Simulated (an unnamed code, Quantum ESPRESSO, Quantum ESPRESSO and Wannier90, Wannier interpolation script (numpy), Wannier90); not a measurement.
# MnPt3: anomalous Hall and Nernst conductivities from Wannier functions

Wanted: a Wannier model of MnPt3 with spin–orbit coupling, checked against the run, and its Hall response.

Method: PBE, plane waves, spinors with spin–orbit coupling; Wannier interpolation, in Quantum ESPRESSO and Wannier90.

## 1. The starting structure

Symmetry: Pm-3m, No. 221, cubic system. Conventional cell: a = 3.900 Å, b = 3.900 Å, c = 3.900 Å, α = 90.00°, β = 90.00°, γ = 90.00°. Nearest to Mn lie 12 Pt at 2.76 Å. Nearest to Pt lie 4 Mn at 2.76 Å and 8 Pt at 2.76 Å. Farther neighbours are not listed.

The cell is taken from the Crystallography Open Database. 

## 2. The state with spin–orbit coupling

Without spin–orbit coupling the anomalous Hall conductivity of a collinear magnet vanishes, so the run uses two-component states. It also sets the energy scale for the windows of the Wannier step. With the coupling on, the direction of the moments lowers the symmetry and decides which components may be finite.

Starting order: parallel moments, majority spin along (0.00, 0.00, 1.00).

Input file scf.in:

```
&control
  calculation = 'scf', prefix = 'w', outdir = './tmp', pseudo_dir = './pseudo'
/
&system
  ibrav = 0, nat = 4, ntyp = 2
  ecutwfc = 82
  occupations = 'smearing', smearing = 'fd', degauss = 0.003675
  nbnd = 107
  noncolin = .true., lspinorb = .true.
  starting_magnetization(1) = 0.350, angle1(1) = 0.0000, angle2(1) = 0.0000
/
&electrons
  conv_thr = 1e-09, mixing_beta = 0.4, mixing_mode = 'plain', electron_maxstep = 100
/
CELL_PARAMETERS angstrom
 3.90000000 0.00000000 0.00000000
 0.00000000 3.90000000 0.00000000
 0.00000000 0.00000000 3.90000000
ATOMIC_SPECIES
 Mn 1.0 Mn.upf
 Pt 1.0 Pt.upf
ATOMIC_POSITIONS crystal
 Mn 0.00000000 0.00000000 0.00000000
 Pt 0.00000000 0.50000000 0.50000000
 Pt 0.50000000 0.00000000 0.50000000
 Pt 0.50000000 0.50000000 0.00000000
K_POINTS automatic
 6 6 6 0 0 0
```

On the command line:

```sh
OMP_NUM_THREADS=1 mpirun -n 8 pw.x -nk 8 -in scf.in > scf.out
```

Log:

```text
[excerpt: banner, timings and solver notes left out]
Program PWSCF v.7.5 starts
     bravais-lattice index     =            0
     lattice parameter (alat)  =       7.3699  a.u.
     unit-cell volume          =     400.3045 (a.u.)^3
     number of atoms/cell      =            4
     number of atomic types    =            2
     number of electrons       =        69.00
     number of Kohn-Sham states=          107
     kinetic-energy cutoff     =      82.0000  Ry
     charge density cutoff     =     328.0000  Ry
     scf convergence threshold =      1.0E-09
     mixing beta               =       0.4000
     number of iterations used =            8  plain     mixing
     Exchange-correlation= PBE
                           (   1   4   3   4   0   0   0)
     Noncollinear calculation with spin-orbit
     celldm(1)=   7.369932  celldm(2)=   0.000000  celldm(3)=   0.000000
     celldm(4)=   0.000000  celldm(5)=   0.000000  celldm(6)=   0.000000
     crystal axes: (cart. coord. in units of alat)
               a(1) = (   1.000000   0.000000   0.000000 )
               a(2) = (   0.000000   1.000000   0.000000 )
               a(3) = (   0.000000   0.000000   1.000000 )
     reciprocal axes: (cart. coord. in units 2 pi/alat)
               b(1) = (  1.000000  0.000000  0.000000 )
               b(2) = (  0.000000  1.000000  0.000000 )
               b(3) = (  0.000000  0.000000  1.000000 )
     PseudoPot. # 1 for Mn read from file:
     ./pseudo/Mn.upf
     Pseudo is Norm-conserving + core correction, Zval = 15.0
     Generated using ONCVPSP code by D. R. Hamann
     PseudoPot. # 2 for Pt read from file:
     ./pseudo/Pt.upf
     Pseudo is Norm-conserving + core correction, Zval = 18.0
     Generated using ONCVPSP code by D. R. Hamann
     atomic species   valence    mass     pseudopotential
     Mn               15.00     1.00000     Mn( 1.00)
     Pt               18.00     1.00000     Pt( 1.00)
     16 Sym. Ops., with inversion, found
   Cartesian axes
     site n.     atom                  positions (alat units)
         1        Mn     tau(   1) = (   0.0000000   0.0000000   0.0000000  )
         2        Pt     tau(   2) = (   0.0000000   0.5000000   0.5000000  )
         3        Pt     tau(   3) = (   0.5000000   0.0000000   0.5000000  )
         4        Pt     tau(   4) = (   0.5000000   0.5000000   0.0000000  )
     number of k points=    40  Fermi-Dirac smearing, width (Ry)=  0.0037
                       cart. coord. in units 2pi/alat
[... cut ...]
    23.1125  23.3400  23.6080  23.9207  24.0275  24.1940  24.9657  25.1079
    26.8843  27.4398  27.5616  28.2281  29.4762  29.8525  30.3112  31.1665
    36.7073  36.9146  37.0010  37.0516  37.0814  37.1468  37.3750  37.4009
    37.5760  38.1442  38.6163  38.6458  39.6826  39.9762  40.1546  40.2463
    40.4994  40.5629  41.3230
          k =-0.5000-0.5000 0.3333 (  4988 PWs)   bands (ev):
   -76.7037 -76.7037 -76.7002 -76.6193 -76.6193 -76.6172 -59.2788 -55.4726
   -41.9639 -41.9615 -41.9609 -41.9363 -41.9356 -41.9276 -28.6731 -28.2712
   -27.7580 -27.2130 -27.1623 -27.1547 -27.1340 -27.0118 -27.0038 -26.9839
   -26.9826 -26.8398 -26.8384 -26.7957 -26.7929 -24.4469 -24.0476 -23.7020
    14.8731  14.9394  14.9595  15.0404  15.0632  15.1053  15.1533  15.2855
    17.3155  17.3345  17.3603  17.3730  18.0062  18.1608  18.2358  18.2714
    18.3293  18.4449  18.6450  18.6855  18.7508  18.8192  19.3125  19.5019
    19.6133  19.6646  19.7524  19.8128  20.1102  20.2332  20.3194  20.8810
    20.9866  21.0764  21.1337  21.4631  21.5987  22.0237  22.2745  22.8053
    22.8903  22.9052  22.9206  23.3834  23.7256  23.8951  24.3291  24.5008
    27.5247  27.7863  27.8817  28.2145  28.3235  28.3521  29.3964  30.4153
    36.7004  36.8142  36.8256  36.8304  36.9538  36.9602  36.9650  36.9727
    38.7394  39.1179  39.2459  39.5197  39.8355  39.9041  40.1087  40.1214
    40.9228  41.1620  41.6662
     the Fermi energy is    21.7121 ev
!    total energy              =   -1002.79961498 Ry
     estimated scf accuracy    <          1.3E-10 Ry
     smearing contrib. (-TS)   =      -0.00242405 Ry
     internal energy E=F+TS    =   -1002.79719093 Ry
     The total energy is F=E-TS. E is the sum of the following terms:
     one-electron contribution =    -249.01699356 Ry
     hartree contribution      =     168.59532372 Ry
     xc contribution           =    -179.85145085 Ry
     ewald contribution        =    -742.52407023 Ry
     total magnetization       =    -0.00    -0.00     4.13 Bohr mag/cell
     absolute magnetization    =     4.38 Bohr mag/cell
     convergence has been achieved in  14 iterations
     XML data file, charge density, pseudopotentials, collected wavefunctions
     Called by init_run:
     Called by electrons:
     Called by c_bands:
     Called by *egterg:
     Called by h_psi:
                                        0.00s GPU  (     280 calls)
     General routines
     Parallel routines
=------------------------------------------------------------------------------=
   JOB DONE.
=------------------------------------------------------------------------------=
=------------------------------------------------------------------------------=
   JOB DONE.
=------------------------------------------------------------------------------=
```

Wall time 6.1 min (8 MPI ranks of Arm Neoverse N1, shared host).

Numbers from this step:

```yaml
fermi_energy: 21.71 eV
magnetization: 0, 0, 4.13 μB
absolute_magnetization: 4.38 μB
```

Spin moment in the sphere by atom:

```csv
atom,x (μB),y (μB),z (μB),size
Mn1,0.00,0.00,3.77,3.77
Pt2,0.00,0.00,0.11,0.11
Pt3,0.00,0.00,0.11,0.11
Pt4,0.00,0.00,0.11,0.11
```

The run ends ferromagnetic, in the typed pattern.

## 3. Reference path

A path that lies mostly off the mesh serves as the test of the interpolation.

Input file bands.in:

```
&control
  calculation = 'bands', prefix = 'w', outdir = './tmp', pseudo_dir = './pseudo', verbosity = 'low'
/
&system
  ibrav = 0, nat = 4, ntyp = 2
  ecutwfc = 82
  occupations = 'smearing', smearing = 'fd', degauss = 0.003675
  nbnd = 107
  noncolin = .true., lspinorb = .true.
  starting_magnetization(1) = 0.350, angle1(1) = 0.0000, angle2(1) = 0.0000
/
&electrons
  conv_thr = 1e-09, mixing_beta = 0.4, mixing_mode = 'plain', electron_maxstep = 100, diago_full_acc = .true.
/
CELL_PARAMETERS angstrom
 3.90000000 0.00000000 0.00000000
 0.00000000 3.90000000 0.00000000
 0.00000000 0.00000000 3.90000000
ATOMIC_SPECIES
 Mn 1.0 Mn.upf
 Pt 1.0 Pt.upf
ATOMIC_POSITIONS crystal
 Mn 0.00000000 0.00000000 0.00000000
 Pt 0.00000000 0.50000000 0.50000000
 Pt 0.50000000 0.00000000 0.50000000
 Pt 0.50000000 0.50000000 0.00000000
K_POINTS crystal_b
6
 0.00000000 0.00000000 0.00000000 10
 0.00000000 0.50000000 0.00000000 10
 0.50000000 0.50000000 0.00000000 10
 0.00000000 0.00000000 0.00000000 10
 0.50000000 0.50000000 0.50000000 10
 0.00000000 0.50000000 0.00000000 10
```

On the command line:

```sh
OMP_NUM_THREADS=1 mpirun -n 8 pw.x -nk 8 -in bands.in > bands.out
```

Log:

```text
[excerpt: banner, timings and solver notes left out]
[banner, memory and clock lines left out]
     bravais-lattice index     =            0
     lattice parameter (alat)  =       7.3699  a.u.
     unit-cell volume          =     400.3045 (a.u.)^3
     number of atoms/cell      =            4
     number of atomic types    =            2
     number of electrons       =        69.00
     number of Kohn-Sham states=          107
     kinetic-energy cutoff     =      82.0000  Ry
     charge density cutoff     =     328.0000  Ry
     Exchange-correlation= PBE
[...]
19.6664  19.7096  19.7317  19.7783  19.8277  19.8326  19.8339  19.8564
    19.8960  20.4601  21.0493  21.1205  21.3760  22.2499  22.3672  22.6454
    22.6481  23.2089  23.4945  24.3104  28.5687  28.5848  29.1806  29.1999
    29.2138  29.5876  29.5897  29.9961  30.0600  30.2677  30.3170  30.3191
    32.0568  32.7199  33.6359  33.9408  37.1381  37.1907  38.1156  38.2896
    38.3049  38.3846  38.7482  38.7543  39.2656  39.5626  39.5638  39.6130
    40.0166  40.0480  41.7167
     XML data file, pseudopotentials, collected wavefunctions
                                        0.00s GPU  (     287 calls)
                                        0.00s GPU  (     287 calls)
```

The job ended after 4.8 min (8 MPI ranks).

## 4. States on the Wannier mesh

This interface needs every point of a uniform mesh, without symmetry, and many empty states for the outer window.

Input file nscf.in:

```
&control
  calculation = 'nscf', prefix = 'w', outdir = './tmp', pseudo_dir = './pseudo', verbosity = 'low'
/
&system
  ibrav = 0, nat = 4, ntyp = 2
  ecutwfc = 82
  occupations = 'smearing', smearing = 'fd', degauss = 0.003675
  nbnd = 178
  noncolin = .true., lspinorb = .true.
  starting_magnetization(1) = 0.350, angle1(1) = 0.0000, angle2(1) = 0.0000
  nosym = .true., noinv = .true.
/
&electrons
  conv_thr = 1e-09, mixing_beta = 0.4, mixing_mode = 'plain', electron_maxstep = 100, diago_full_acc = .true.
/
CELL_PARAMETERS angstrom
 3.90000000 0.00000000 0.00000000
 0.00000000 3.90000000 0.00000000
 0.00000000 0.00000000 3.90000000
ATOMIC_SPECIES
 Mn 1.0 Mn.upf
 Pt 1.0 Pt.upf
ATOMIC_POSITIONS crystal
 Mn 0.00000000 0.00000000 0.00000000
 Pt 0.00000000 0.50000000 0.50000000
 Pt 0.50000000 0.00000000 0.50000000
 Pt 0.50000000 0.50000000 0.00000000
K_POINTS crystal
64
 0.0000000000 0.0000000000 0.0000000000 0.01562500
 0.0000000000 0.0000000000 0.2500000000 0.01562500
 0.0000000000 0.0000000000 0.5000000000 0.01562500
 ... (the rest of the uniform mesh)
```

On the command line:

```sh
OMP_NUM_THREADS=1 mpirun -n 8 pw.x -nk 8 -in nscf.in > nscf.out
```

Log:

```text
[excerpt: banner, timings and solver notes left out]
[banner, memory and clock lines left out]
     bravais-lattice index     =            0
     lattice parameter (alat)  =       7.3699  a.u.
     unit-cell volume          =     400.3045 (a.u.)^3
     number of atoms/cell      =            4
     number of atomic types    =            2
     number of electrons       =        69.00
     number of Kohn-Sham states=          178
     kinetic-energy cutoff     =      82.0000  Ry
     charge density cutoff     =     328.0000  Ry
[...]
56.4248  56.4732  56.6582  56.6618  58.0788  58.0925  58.3954  58.4301
    58.6098  58.6122  59.0638  59.6986  59.7203  59.8813  60.0434  60.1141
    61.4682  61.5900  61.6691  62.0379  62.1801  62.3059  63.3064  63.4192
    63.7180  63.8085  64.3067  64.3657  64.8827  64.9764  65.2712  65.4220
    65.9654  66.4500
     the Fermi energy is    21.5368 ev
     (compare with:    21.7121 eV, computed in scf)
     XML data file, pseudopotentials, collected wavefunctions
                                        0.00s GPU  (     320 calls)
                                        0.00s GPU  (     320 calls)
```

It took 12 min on 8 MPI ranks; 1.6 h of CPU time.

## 5. Overlaps, projections and spin matrices

Overlaps between neighbouring points give spreads and the position operator; the spin matrices serve the spin current.

Input file pw2wan.in:

```
&inputpp
  outdir = './tmp', prefix = 'w', seedname = 'w'
  write_mmn = .true., write_amn = .true., write_spn = .true., spn_formatted = .true.
/
```

On the command line:

```sh
OMP_NUM_THREADS=1 mpirun -n 8 pw2wannier90.x -in pw2wan.in > pw2wannier90.out
```

Log:

```text
[excerpt: banner, timings and solver notes left out]
[banner, memory and clock lines left out]
     Reading nscf_save data
     ./tmp/w.save/
     IMPORTANT: XC functional enforced from input :
     Exchange-correlation= PBE
                           (   1   4   3   4   0   0   0)
     Any further DFT definition will be discarded
     Please, verify this is what you really want
     Reading collected, re-writing distributed wavefunctions
      Spin CASE ( non-collinear )
  Wannier mode is: standalone
  -----------------
  *** Reading nnkp
  -----------------
[...]
0.000000    0.000000    0.000000  1  1  1    1.000000
[... cut ...]
  *** Compute  A projections
  Number of local k points =       64
  AMN calculated
  ---------------
  *** Compute  M
  ---------------
  Number of local k points =       64
  MMN calculated
  ------------------
  *** Compute  Spin
  ------------------
  Number of local k points =       64
  SPIN calculated
  *** Orbital terms are not computed
  *** SHC terms are not computed
  ----------------
  *** Write bands
  ----------------
  *** Plot info is not printed
  *** Parity info is not printed
  ------------
  *** Stop pp
  ------------
     Internal routines:
     Internal routines:
```

The job ended after 89 s (8 MPI ranks; 12 min of CPU time).

## 6. Subspace and localisation

Wannier90 first disentangles the subspace, then fixes the gauge.

Input file w.win:

```
num_wann = 72
num_bands = 146
exclude_bands = 1-32
dis_win_max = 64.55
dis_froz_max = 24.71
dis_num_iter = 200
dis_conv_tol = 1e-7
dis_mix_ratio = 0.8
num_iter = 200
conv_tol = 1e-6
conv_window = 4
num_print_cycles = 50
guiding_centres = true
spinors = true
spn_formatted = true
write_u_matrices = true
begin projections
f=0.000000,0.000000,0.000000:s;p;d
f=0.000000,0.500000,0.500000:s;p;d
f=0.500000,0.000000,0.500000:s;p;d
f=0.500000,0.500000,0.000000:s;p;d
end projections
begin unit_cell_cart
ang
 3.90000000 0.00000000 0.00000000
 0.00000000 3.90000000 0.00000000
 0.00000000 0.00000000 3.90000000
end unit_cell_cart
begin atoms_frac
Mn 0.00000000 0.00000000 0.00000000
Pt 0.00000000 0.50000000 0.50000000
Pt 0.50000000 0.00000000 0.50000000
Pt 0.50000000 0.50000000 0.00000000
end atoms_frac
mp_grid = 4 4 4
begin kpoints
 0.0000000000 0.0000000000 0.0000000000
 0.0000000000 0.0000000000 0.2500000000
 0.0000000000 0.0000000000 0.5000000000
 ... (the rest of the uniform mesh)
end kpoints
```

On the command line:

```sh
OMP_NUM_THREADS=1 mpirun -n 8 wannier90.x w > wannier90.out
```

Log:

```text
[excerpt: banners, tables of k-points and intermediate centres left out]
                                    SYSTEM
                                    ------
                              Lattice Vectors (Ang)
                    a_1     3.900000   0.000000   0.000000
                    a_2     0.000000   3.900000   0.000000
                    a_3     0.000000   0.000000   3.900000
                   Unit Cell Volume:      59.31900  (Ang^3)
                        Reciprocal-Space Vectors (Ang^-1)
                    b_1     1.611073   0.000000   0.000000
                    b_2     0.000000   1.611073   0.000000
                    b_3     0.000000   0.000000   1.611073
 *----------------------------------------------------------------------------*
 |   Site       Fractional Coordinate          Cartesian Coordinate (Ang)     |
 +----------------------------------------------------------------------------+
 | mn   1   0.00000   0.00000   0.00000   |    0.00000   0.00000   0.00000    |
 | pt   1   0.00000   0.50000   0.50000   |    0.00000   1.95000   1.95000    |
 | pt   2   0.50000   0.00000   0.50000   |    1.95000   0.00000   1.95000    |
 | pt   3   0.50000   0.50000   0.00000   |    1.95000   1.95000   0.00000    |
 *----------------------------------------------------------------------------*
                                ------------
                                K-POINT GRID
                                ------------
             Grid size =  4 x  4 x  4      Total points =   64
 *---------------------------------- MAIN ------------------------------------*
 |  Number of Wannier Functions               :                72             |
[... cut ...]
  WF centre and spread   40  (  1.968844,  0.013086,  1.231232 )     1.03569965
  WF centre and spread   41  (  2.681433, -0.076744,  1.964679 )     1.05703224
  WF centre and spread   42  (  1.231406,  0.014885,  1.948626 )     1.03497537
  WF centre and spread   43  (  1.900958,  0.712182,  1.949026 )     1.02962545
  WF centre and spread   44  (  1.946641, -0.713672,  1.945190 )     1.03494481
  WF centre and spread   45  (  1.941041,  0.006299,  2.662503 )     1.02803296
  WF centre and spread   46  (  1.944451, -0.009429,  2.661639 )     1.03270535
  WF centre and spread   47  (  1.979884,  0.000710,  1.912348 )     0.84167346
  WF centre and spread   48  (  1.940652, -0.000047,  1.936927 )     0.82425986
  WF centre and spread   49  (  1.950292,  0.003185,  1.931500 )     0.80471768
  WF centre and spread   50  (  1.949895, -0.002316,  1.940420 )     0.80544918
  WF centre and spread   51  (  1.321009,  0.026078,  1.977447 )     1.02292843
  WF centre and spread   52  (  2.660106, -0.011920,  1.968845 )     1.03183591
  WF centre and spread   53  (  2.073276,  0.023974,  1.955133 )     0.85773523
  WF centre and spread   54  (  1.935631, -0.001527,  1.950223 )     0.80531952
  WF centre and spread   55  (  2.663956,  1.920975,  0.003981 )     1.03288417
  WF centre and spread   56  (  1.235902,  1.924252, -0.008996 )     1.03223018
  WF centre and spread   57  (  1.951877,  1.948139, -0.711498 )     1.04161835
  WF centre and spread   58  (  1.944651,  1.945706,  0.715195 )     1.03524771
  WF centre and spread   59  (  1.234128,  1.940041,  0.000622 )     1.03382308
  WF centre and spread   60  (  2.665019,  1.939810, -0.000393 )     1.03237408
  WF centre and spread   61  (  1.962000,  2.670572, -0.001172 )     1.03560551
  WF centre and spread   62  (  1.941104,  2.670564,  0.002464 )     1.03431475
  WF centre and spread   63  (  1.948451,  1.952179,  0.710132 )     1.04091254
  WF centre and spread   64  (  1.953623,  1.953383, -0.712706 )     1.03410015
  WF centre and spread   65  (  1.949633,  1.950030, -0.003545 )     0.80353241
  WF centre and spread   66  (  1.951217,  1.950094,  0.007209 )     0.80474521
  WF centre and spread   67  (  1.949997,  1.950161, -0.001012 )     0.80365226
  WF centre and spread   68  (  1.949988,  1.950908,  0.001406 )     0.80476321
  WF centre and spread   69  (  1.942040,  1.239761,  0.002319 )     1.03241185
  WF centre and spread   70  (  1.956991,  1.239820, -0.004210 )     1.03123740
  WF centre and spread   71  (  1.947760,  1.978266,  0.000118 )     0.83825956
  WF centre and spread   72  (  1.950901,  1.975748, -0.000317 )     0.82428967
  Sum of centres and spreads ( 70.196502, 70.200885, 70.200421 )    66.56751533
         Spreads (Ang^2)       Omega I      =    53.575608888
        ================       Omega D      =     0.001120099
                               Omega OD     =    12.990786346
    Final Spread (Ang^2)       Omega Total  =    66.567515334
 Writing checkpoint file w.chk... done
 *---------------------------------------------------------------------------*
 |                               PLOTTING                                    |
 *---------------------------------------------------------------------------*
 *===========================================================================*
 *===========================================================================*
 All done: wannier90 exiting
```

This step gave:

```yaml
gauge_invariant_spread: 53.58 Å²
diagonal_spread: 0.001120 Å²
off_diagonal_spread: 12.99 Å²
total_spread: 66.57 Å²
```

(Part 1 of 4 ends here.)

[Logs and program files are shortened in this print: banners, set-up blocks, solver, clock and traceback lines can be left out without a mark of their own.]

[Logs are printed without paths, hosts, clocks, repeated set-up lines and the standing remarks that a program may print on its own settings, such as how far it seeks lower states.]

[Hosts, paths, dates, database ids (printed as entryN), source tags and the programs' standing remarks are cut or masked in the printed files.]

[Where a cell is said to come from a database of computed structures, the database is the Materials Project.]

[Lattice constants of own cells that a recipe calls measured were typed without a cited source.]
